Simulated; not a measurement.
## Magnetic state of GdPd from several starts

A self-consistent run ends on one state, which hangs on the start. Several orders of GdPd are therefore started and their energies compared.

Main program and level: unnamed code; PBEsol with U = 6 eV on Gd f; plane-wave spin-polarised DFT, collinear, default PAW files, self-consistent single point.

**1. Starting point**

It takes space group Cmcm (No. 63, orthorhombic). The conventional cell has a = 3.736 Å, b = 10.550 Å, c = 4.548 Å, α = 90.00°, β = 90.00°, γ = 90.00°. Nearest to Gd lie 7 Pd at 2.90 to 3.02 Å. Nearest to Pd lie 2 Pd at 2.90 Å and 7 Gd at 2.90 to 3.02 Å. Farther neighbours are not listed.

**2. Start 1: ferro ++**

The density is converged from the given moments; the state reached depends on that start.

All moments start parallel, the simplest order.

The input, input.yaml:

```yaml
crystal:
  lattice:
    - [1.868, -5.275, 0.0]
    - [1.868, 5.275, 0.0]
    - [0.0, 0.0, 4.548]
  atoms:
    - { symbol: Gd, position: [0.86, 0.14, 0.25], spin: 7.0 }
    - { symbol: Gd, position: [0.14, 0.86, 0.75], spin: 7.0 }
    - { symbol: Pd, position: [0.585, 0.415, 0.25] }
    - { symbol: Pd, position: [0.415, 0.585, 0.75] }
magnetization:
  spin_polarized: true
kpoints:
  mp_grid: { grid: [12, 12, 10] }
hamiltonian:
  xc: pbesol
  hubbard: { sites: [{ species: Gd, l: f, u_eff: 6.0 }] }
scf:
  occupations: { method: fermi_dirac, width: 0.1 }
  lower_state_search: "off"
checkpoint:
  write: ground.run
  compress: false
  write_wavefunctions: false
  write_every: 100000
```

Run with:

```
$ dft run input.yaml --threads 4 --pin off --max-ram 8192MiB --backend cpu --events-out ev --progress --plain --runs-dir out
```

Numbers of over 12 decimals in the logs are rounded to 6 here.

The log of the run:

```text
Gd: projections on atomic orbitals take those of the free atom [Kr 4d10] 4f7 5s2 5p6 5d1 6s2, of charge +0.00 (hamiltonian.pseudopotentials.projection_atoms); the dataset's partial waves leave at most 2.5e-4 of an orbital's norm unspanned inside its sphere
Pd: projections on atomic orbitals take those of the free atom [Ar 3d10] 4s2 4p6 4d10, of charge +0.00 (hamiltonian.pseudopotentials.projection_atoms); the dataset's partial waves leave at most 1.0e-5 of an orbital's norm unspanned inside its sphere
Engine: dft, aarch64-unknown-linux-gnu
Pseudopotentials: kind: paw
Pseudopotential: Gd, paw, valence charge 18, recommended cutoff 420 eV (normal), Gd.paw
Pseudopotential: Pd, paw, valence charge 18, recommended cutoff 420 eV (normal), Pd.paw
Functional definition: PBEsol
  exchange = pbesol_x
  correlation = pbesol_c
Crystal: 4 atoms, lattice volume = 89.629 Å³
Basis set: ecut = 420 eV, 1745 PW (Γ)
Bands: 52, of which v1, the nominal top of the filled ones, is band 36 counted from 1 (35 counted from 0)
Symmetry: 8 space group operations
Space group: Cmcm (ITA 63), of the structure as read, at distance tolerance 4.5e-5 Å
Magnetic group: BNS 63.457 (UNI 555), of the structure as read, at distance tolerance 4.5e-5 Å
k-points: 258 of 1440
Non-local potential: Gd, projectors of the file, l = 0: 3, l = 1: 2, l = 2: 2, l = 3: 3
Non-local potential: Pd, projectors of the file, l = 0: 2, l = 1: 2, l = 2: 2, l = 3: 1
PAW form: soft (Blöchl's): semilocal exchange-correlation on the pseudo side does not see the compensation charge
PAW frozen core: Gd, regenerated for the run's functional, and the local potential with it (the file was generated under x = pbe(κ = 0.804, μ = 0.219515), c = pbe(β = 0.066725))
PAW frozen core: Pd, regenerated for the run's functional, and the local potential with it (the file was generated under x = pbe(κ = 0.804, μ = 0.219515), c = pbe(β = 0.066725))
PAW one-centre angular grid: Gd, 590 points (default); XC on 64 Gauss nodes
PAW one-centre angular grid: Pd, 590 points (default); XC on 64 Gauss nodes
Initial density: superposition of atomic densities (chi_scale 0.1, normalization cell, long waves kept (reshape's long-wave potential 0.00 eV rms))
Starting moments: Σ|m| = 14 μB on 2 of 4 sites
Initial wavefunctions: pseudopotential atomic-orbital guess
Functional: x = pbesol(κ = 0.804, μ = 0.123457), c = pbesol(β = 0.046)
SCF iter   1: F=—  HF=-32310.290542 eV  |F-HF|=—  |Δ(HF+E_count)|=         —  Δρ=4.92e-1 (↑3.70e-1 ↓4.92e-1)  dr2=1.10e3  dr2_m=9.33e0  M=7.682 μB ∫|m|=7.806 μB  β_m=0.30  ethr=3.10e-3  ⟨swp⟩=5.8  Hψ=85350  notcnv=0
preconditioner: auto → Kerker (q_TF=auto, 2.631 Å⁻¹)  [metal: Δε(μ)=0.000 eV  Ē_g=10.648 eV  σ=0.100 eV  W_gap=0.00  n_scr=26 (ndim 8)  ℏωp=28.3 eV  f_vac=0.000  D(μ)=26.20/eV (n_scr^D=586)]
spin=Collinear: Kerker preconditioning applied to the charge; magnetization (m = ρ↑ − ρ↓) channel mixes plain (no charge-response kernel on spin).
SCF iter   2: F=—  HF=-32345.307648 eV  |F-HF|=—  |Δ(HF+E_count)|=    3.50e1  Δρ=6.31e-1 (↑6.31e-1 ↓3.60e-1)  dr2=8.02e2  dr2_m=1.92e1  M=4.062 μB ∫|m|=4.092 μB  β_m=0.30  ethr=3.10e-3  ⟨swp⟩=8.8  Hψ=119770  notcnv=0  defer=1915
SCF iter   3: F=—  HF=-32262.045936 eV  |F-HF|=—  |Δ(HF+E_count)|=    8.33e1  Δρ=3.16e-1 (↑2.77e-1 ↓3.16e-1)  dr2=4.65e0  dr2_m=7.15e1  M=14.780 μB ∫|m|=14.911 μB  β_m=1.00  ethr=3.10e-3  ⟨swp⟩=11.0  Hψ=154588  notcnv=0  defer=1914
SCF iter   4: F=—  HF=-32252.501386 eV  |F-HF|=—  |Δ(HF+E_count)|=    9.54e0  Δρ=4.10e-2 (↑1.97e-2 ↓4.10e-2)  dr2=2.01e0  dr2_m=2.70e-1  M=14.886 μB ∫|m|=15.071 μB  β_m=1.00  ethr=3.10e-3  ⟨swp⟩=6.3  Hψ=101178  notcnv=0  defer=402
SCF iter   5: F=—  HF=-32262.314130 eV  |F-HF|=—  |Δ(HF+E_count)|=    9.81e0  Δρ=1.13e-2 (↑1.08e-2 ↓1.13e-2)  dr2=4.00e-1  dr2_m=6.17e-4  M=14.805 μB ∫|m|=15.016 μB  β_m=0.30  ethr=2.79e-3  ⟨swp⟩=3.1  Hψ=57495  notcnv=0  defer=339
Mixer restart at iter 5: flushing history
spin-set hold released at iteration 5 (site moments contracting): the magnetisation degrees of freedom join the quasi-Newton model from the next iteration; the mixer history was flushed
SCF iter   6: F=—  HF=-32267.593547 eV  |F-HF|=—  |Δ(HF+E_count)|=    5.28e0  Δρ=7.09e-3 (↑7.09e-3 ↓6.26e-3)  dr2=1.60e-1  dr2_m=7.79e-4  M=14.770 μB ∫|m|=14.973 μB  β_m=0.65  ethr=5.55e-4  ⟨swp⟩=2.8  Hψ=53749  notcnv=0  defer=283
SCF iter   7: F=—  HF=-32272.383328 eV  |F-HF|=—  |Δ(HF+E_count)|=    4.79e0  Δρ=6.75e-3 (↑6.75e-3 ↓3.27e-3)  dr2=6.37e-2  dr2_m=8.54e-3  M=14.656 μB ∫|m|=14.853 μB  β_m=0.57  ethr=2.23e-4  ⟨swp⟩=3.9  Hψ=61551  notcnv=0  defer=294
SCF iter   8: F=—  HF=-32272.354104 eV  |F-HF|=—  |Δ(HF+E_count)|=   2.92e-2  Δρ=2.00e-3 (↑2.00e-3 ↓1.50e-3)  dr2=7.84e-3  dr2_m=1.41e-3  M=14.660 μB ∫|m|=14.851 μB  β_m=0.78  ethr=8.84e-5  ⟨swp⟩=2.7  Hψ=55094  notcnv=0  defer=311
SCF iter   9: F=—  HF=-32272.353187 eV  |F-HF|=—  |Δ(HF+E_count)|=   9.17e-4  Δρ=6.70e-4 (↑6.25e-4 ↓6.70e-4)  dr2=1.74e-3  dr2_m=9.61e-5  M=14.651 μB ∫|m|=14.839 μB  β_m=0.89  ethr=1.09e-5  ⟨swp⟩=2.5  Hψ=44853  notcnv=0  defer=333
SCF iter  10: F=—  HF=-32272.352956 eV  |F-HF|=—  |Δ(HF+E_count)|=   2.31e-4  Δρ=1.79e-4 (↑1.79e-4 ↓1.71e-4)  dr2=1.61e-4  dr2_m=1.41e-6  M=14.645 μB ∫|m|=14.829 μB  β_m=0.95  ethr=2.42e-6  ⟨swp⟩=2.0  Hψ=41265  notcnv=0  defer=333
SCF iter  11: F=—  HF=-32272.352970 eV  |F-HF|=—  |Δ(HF+E_count)|=   1.40e-5  Δρ=2.60e-4 (↑2.60e-4 ↓2.46e-4)  dr2=2.92e-4  dr2_m=7.28e-7  M=14.644 μB ∫|m|=14.828 μB  β_m=0.78  ethr=2.23e-7  ⟨swp⟩=2.1  Hψ=44851  notcnv=0  defer=333
SCF iter  12: F=—  HF=-32272.352919 eV  |F-HF|=—  |Δ(HF+E_count)|=   5.14e-5  Δρ=2.77e-5 (↑1.95e-5 ↓2.77e-5)  dr2=2.99e-6  dr2_m=1.14e-7  M=14.643 μB ∫|m|=14.826 μB  β_m=0.89  ethr=2.23e-7  ⟨swp⟩=2.0  Hψ=37116  notcnv=0  defer=333
SCF iter  13: F=—  HF=-32272.352921 eV  |F-HF|=—  |Δ(HF+E_count)|=   1.60e-6  Δρ=9.19e-6 (↑6.19e-6 ↓9.19e-6)  dr2=3.71e-7  dr2_m=1.08e-8  M=14.643 μB ∫|m|=14.826 μB  β_m=0.94  ethr=4.15e-9  ⟨swp⟩=2.0  Hψ=41924  notcnv=0  defer=348
SCF iter  14: F=-32272.352921 eV  HF=-32272.352921 eV  |F-HF|=5.69e-9  |Δ(HF+E_count)|=   5.92e-8  Δρ=1.83e-6 (↑1.73e-6 ↓1.83e-6)  dr2=1.51e-8  dr2_m=1.62e-10  M=14.643 μB ∫|m|=14.826 μB  ethr=1.39e-10  ⟨swp⟩=8.2  Hψ=110149  notcnv=0
SCF 1 converged in 14 iterations: F = -32272.352921 eV  dr2 = 1.51e-8
  greatest PAW one-centre occupation: 0.999 electrons in one spin orbital (limit 2), on the Gd atom at site 1 (counted from 0), in its partial waves of l = 0
SCF converged after 14 iterations
Magnetization: 14.6427 μB (43.3213 up, 28.6787 down)
Absolute magnetization: 14.8263 μB (∫|ρ↑−ρ↓|, with the PAW one-centre terms)
Spin contamination: 0.0321 ħ² per cell (⟨S²⟩ above its minimum at these occupations)
Per-site moments (μB) at R_I (Å): [(7.094127, 1.196765625), (7.094127, 1.196765625), (-0.027802, 1.194664), (-0.027802, 1.194664)]
Free energy (F): -32272.352921 eV
Harris-Foulkes:  -32272.352921 eV  (|F-HF|=5.69e-9)
Internal energy: -32272.265939 eV  (E = F + TS)
E sigma→0 (E₀):  -32272.309430 eV
Entropy (-TS):   -0.086982 eV (-21.745 meV/atom)
Fermi energy:    15.828987 eV
--- Per-component energies (eV) ---
  E_band       = -429.497384
  E_kinetic    = 1842.435598
  E_local      = -8251.917642  (includes V_loc(G=0)·N_el)
  E_nonlocal   = 1013.209328
  E_hartree    = 3404.898369
  E_xc         = -802.185007
  E_vxc        = -931.651387  (∫ρ·V_xc dr)
  E_hubbard    = 0.144064  (on-site DFT+U / exact-exchange correction)
  E_vhub       = -41.825676  (the Hubbard potential's part of the band-sum identity)
  E_paw        = -20061.040783  (= ΣΔE_a)
  E_vpaw       = -869.548657  (= ΣTr[D̂ρ^β])
  E_aug_tail   = 0.000393  (compensation charges beyond the density's cutoff)
  E_ewald      = -9419.737650
  E_core_change = 1.927390  (= ΣΔE_core)
  E_smearing   = -0.086982  (= −TS)
  E_closure    = -0.000000  (closes the sum)
  Σ components = -32272.352921   (vs F -32272.352921, Δ=0.00e0)
Occupation matrices written to <dir>
```

It took 56 s on 4 threads of Arm Neoverse V2, shared host; peak memory 1.9 GiB; 3.3 min of CPU time.

Site moment by atom:

| atom | site moment (μB) |
| --- | --- |
| Gd1 | 7.09 |
| Gd2 | 7.09 |
| Pd3 | -0.03 |
| Pd4 | -0.03 |

The run ends ferromagnetic, with moments up to 7.09 μB.

**3. Run 2 (antiferro +−)**

Now an order with opposed moments, at the same cutoff and smearing.

input.yaml, as its differences from that of step 2:

```diff
@@ -7,3 +7,3 @@
     - { symbol: Gd, position: [0.86, 0.14, 0.25], spin: 7.0 }
-    - { symbol: Gd, position: [0.14, 0.86, 0.75], spin: 7.0 }
+    - { symbol: Gd, position: [0.14, 0.86, 0.75], spin: -7.0 }
     - { symbol: Pd, position: [0.585, 0.415, 0.25] }
```

The log of the run:

```text
[...]
Crystal: 4 atoms, lattice volume = 89.629 Å³
Basis set: ecut = 420 eV, 1745 PW (Γ)
Bands: 52, of which v1, the nominal top of the filled ones, is band 36 counted from 1 (35 counted from 0)
Symmetry: 4 space group operations
[...]
k-points: 258 of 1440 (time reversal used)
[...]
Starting moments: Σ|m| = 14 μB on 2 of 4 sites
Starting magnetic order: antiferromagnet; an inversion exchanges its spin sublattices: spin-degenerate at every k-point
[...]
SCF iter   1: F=—  HF=-32310.714116 eV  |F-HF|=—  |Δ(HF+E_count)|=         —  Δρ=4.34e-1 (↑4.34e-1 ↓4.34e-1)  dr2=1.10e3  dr2_m=8.96e0  M=0.000 μB ∫|m|=7.737 μB  β_m=0.30  ethr=3.10e-3  ⟨swp⟩=5.6  Hψ=86253  notcnv=0  defer=564
[...]
SCF iter  14: F=-32272.338442 eV  HF=-32272.338442 eV  |F-HF|=8.24e-9  |Δ(HF+E_count)|=   1.68e-7  Δρ=1.72e-6 (↑1.72e-6 ↓1.72e-6)  dr2=1.76e-8  dr2_m=7.70e-11  M=-0.000 μB ∫|m|=14.516 μB  ethr=1.39e-10  ⟨swp⟩=9.1  Hψ=109273  notcnv=0
SCF 1 converged in 14 iterations: F = -32272.338442 eV  dr2 = 1.76e-8
[...]
SCF converged after 14 iterations
Magnetization: -0.0000 μB (36.0000 up, 36.0000 down)
Absolute magnetization: 14.5177 μB (∫|ρ↑−ρ↓|, with the PAW one-centre terms)
[...]
Per-site moments (μB) at R_I (Å): [(7.068236, 1.196765625), (-7.068236, 1.196765625), (0.0057519, 1.194664), (-0.0057519, 1.194664)]
Free energy (F): -32272.338442 eV
[...]
Internal energy: -32272.254296 eV  (E = F + TS)
E sigma→0 (E₀):  -32272.296369 eV
Entropy (-TS):   -0.084145 eV (-21.036 meV/atom)
Fermi energy:    15.809727 eV
[...]
Occupation matrices written to <dir>
```

Run time: 89 s. Hardware: 4 threads; peak memory 2 GiB; 5.9 min of CPU time.

Site moment by atom:

| atom | site moment (μB) |
| --- | --- |
| Gd1 | 7.07 |
| Gd2 | -7.07 |
| Pd3 | 0.01 |
| Pd4 | -0.01 |

The run ends antiferromagnetic, with moments up to 7.07 μB, 3.62 meV an atom above the first run in free energy.

**4. Order 3, typed as antiferro q=(0,1/2,0) +−+−**

Wavevectors q are in fractions of the reciprocal vectors of the first cell as typed.

The cell is doubled to 8 atoms to hold this order.

input.yaml, the sections that differ from step 3:

```yaml
crystal:
  lattice:
    - [1.868, -5.275, 0.0]
    - [3.736, 10.55, 0.0]
    - [0.0, 0.0, 4.548]
  atoms:
    - { symbol: Gd, position: [0.86, 0.07, 0.25], spin: 7.0 }
    - { symbol: Gd, position: [0.86, 0.57, 0.25], spin: -7.0 }
    - { symbol: Gd, position: [0.14, 0.43, 0.75], spin: 7.0 }
    - { symbol: Gd, position: [0.14, 0.93, 0.75], spin: -7.0 }
    - { symbol: Pd, position: [0.585, 0.2075, 0.25] }
    - { symbol: Pd, position: [0.585, 0.7075, 0.25] }
    - { symbol: Pd, position: [0.415, 0.2925, 0.75] }
    - { symbol: Pd, position: [0.415, 0.7925, 0.75] }
kpoints:
  mp_grid: { grid: [12, 6, 10] }
# magnetization, hamiltonian, scf, checkpoint: as in step 3
```

The log of the run:

```text
[...]
Crystal: 8 atoms, lattice volume = 179.259 Å³
Basis set: ecut = 420 eV, 3497 PW (Γ)
Bands: 104, of which v1, the nominal top of the filled ones, is band 72 counted from 1 (71 counted from 0)
Symmetry: 4 space group operations
[...]
k-points: 228 of 720
[...]
Starting moments: Σ|m| = 28 μB on 4 of 8 sites
[...]
Per-site moments (μB) at R_I (Å): [(7.080053, 1.196765625), (-7.080053, 1.196766), (7.080053, 1.196765625), (-7.080053, 1.196766), (-0.013679, 1.194664), (0.013678, 1.194664), (-0.013679, 1.194664), (0.013678, 1.194664)]
Free energy (F): -64544.693458 eV
[...]
Internal energy: -64544.526300 eV  (E = F + TS)
E sigma→0 (E₀):  -64544.609879 eV
Entropy (-TS):   -0.167157 eV (-20.895 meV/atom)
Fermi energy:    15.814717 eV
[...]
Occupation matrices written to <dir>
[key lines of the parts left out:]
SCF converged after 14 iterations
Magnetization: -0.0000 μB (72.0000 up, 72.0000 down)
```

Run time: 3.3 min. Hardware: 4 threads; peak memory 6 GiB; 13 min of CPU time.

Site moment by atom:

| atom | site moment (μB) |
| --- | --- |
| Gd1 | 7.08 |
| Gd2 | -7.08 |
| Gd3 | 7.08 |
| Gd4 | -7.08 |
| Pd5 | -0.01 |
| Pd6 | 0.01 |
| Pd7 | -0.01 |
| Pd8 | 0.01 |

The run ends antiferromagnetic, with moments up to 7.08 μB, 1.55 meV an atom above the first run in free energy.

**5. Order 4, typed as antiferro q=(1/2,1/2,1/2) +−+−**

The cell is doubled to 8 atoms to hold this order.

This run holds the same structure in another cell (a 5.596 → 11.192 Å, b 11.192 → 3.736 Å, c 4.548 → 7.211 Å, α 90.0 → 75.0°, β 90.0 → 39.1°, γ 141.0 → 70.5°).

input.yaml, the sections that differ from step 4:

```yaml
crystal:
  lattice:
    - [3.736, -10.55, 0.0]
    - [3.736, 0.0, 0.0]
    - [1.868, -5.275, 4.548]
  atoms:
    - { symbol: Gd, position: [0.235, 0.14, 0.25], spin: 7.0 }
    - { symbol: Gd, position: [0.735, 0.14, 0.25], spin: -7.0 }
    - { symbol: Gd, position: [0.265, 0.86, 0.75], spin: 7.0 }
    - { symbol: Gd, position: [0.765, 0.86, 0.75], spin: -7.0 }
    - { symbol: Pd, position: [0.96, 0.415, 0.25] }
    - { symbol: Pd, position: [0.46, 0.415, 0.25] }
    - { symbol: Pd, position: [0.54, 0.585, 0.75] }
    - { symbol: Pd, position: [0.04, 0.585, 0.75] }
kpoints:
  mp_grid: { grid: [7, 14, 14] }
# magnetization, hamiltonian, scf, checkpoint: as in step 4
```

The log of the run:

```text
Gd: projections on atomic orbitals take those of the free atom [Kr 4d10] 4f7 5s2 5p6 5d1 6s2, of charge +0.00 (hamiltonian.pseudopotentials.projection_atoms); the dataset's partial waves leave at most 2.5e-4 of an orbital's norm unspanned inside its sphere
Pd: projections on atomic orbitals take those of the free atom [Ar 3d10] 4s2 4p6 4d10, of charge +0.00 (hamiltonian.pseudopotentials.projection_atoms); the dataset's partial waves leave at most 1.0e-5 of an orbital's norm unspanned inside its sphere
Engine: dft, aarch64-unknown-linux-gnu
Pseudopotentials: kind: paw
[...]
SCF iter  11: F=—  HF=-64544.678394 eV  |F-HF|=—  |Δ(HF+E_count)|=   3.08e-5  Δρ=2.55e-4 (↑2.55e-4 ↓2.55e-4)  dr2=5.95e-4  dr2_m=1.16e-6  M=-0.000 μB ∫|m|=29.155 μB  β_m=0.77  ethr=2.11e-7  ⟨swp⟩=2.0  Hψ=124335  notcnv=0  defer=10224
SCF iter  12: F=—  HF=-64544.678291 eV  |F-HF|=—  |Δ(HF+E_count)|=   1.03e-4  Δρ=2.47e-5 (↑2.47e-5 ↓2.47e-5)  dr2=6.11e-6  dr2_m=2.55e-7  M=-0.000 μB ∫|m|=29.154 μB  β_m=0.88  ethr=2.11e-7  ⟨swp⟩=2.0  Hψ=112231  notcnv=0  defer=10186
SCF iter  13: F=—  HF=-64544.678579 eV  |F-HF|=—  |Δ(HF+E_count)|=   2.88e-4  Δρ=8.68e-6 (↑8.67e-6 ↓8.68e-6)  dr2=9.57e-7  dr2_m=2.64e-8  M=-0.000 μB ∫|m|=29.154 μB  β_m=0.94  ethr=4.24e-9  ⟨swp⟩=2.2  Hψ=127007  notcnv=0  defer=10170
```

Run time: 5 min. Hardware: 4 threads; peak memory 7.6 GiB.

Residual by cycle:

cycle, log10 residual and a bar from the least value:
```
        1        3.3 ##############################
        2        3.2 ##############################
        3        1.0 ######################
        4        0.6 #####################
        5       -0.1 ###################
        6       -0.5 ##################
        8       -1.8 ##############
        9       -2.4 ###########
       10       -3.5 ########
       11       -3.2 #########
       12       -5.2 ###
       13       -6.0
```

The run was cut off at its time limit.

After 13 cycles the residual stands at 9.6e-7.

(Continued in part 2 of 2.)

[Logs and program files are shortened in this print: banners, set-up blocks, solver, clock and traceback lines can be left out without a mark of their own.]

[Logs are printed without paths, hosts, clocks, repeated set-up lines and the standing remarks that a program may print on its own settings, such as how far it seeks lower states.]

[Hosts, paths, dates, database ids (printed as entryN), source tags and the programs' standing remarks are cut or masked in the printed files.]

[Where a cell is said to come from a database of computed structures, the database is the Materials Project.]
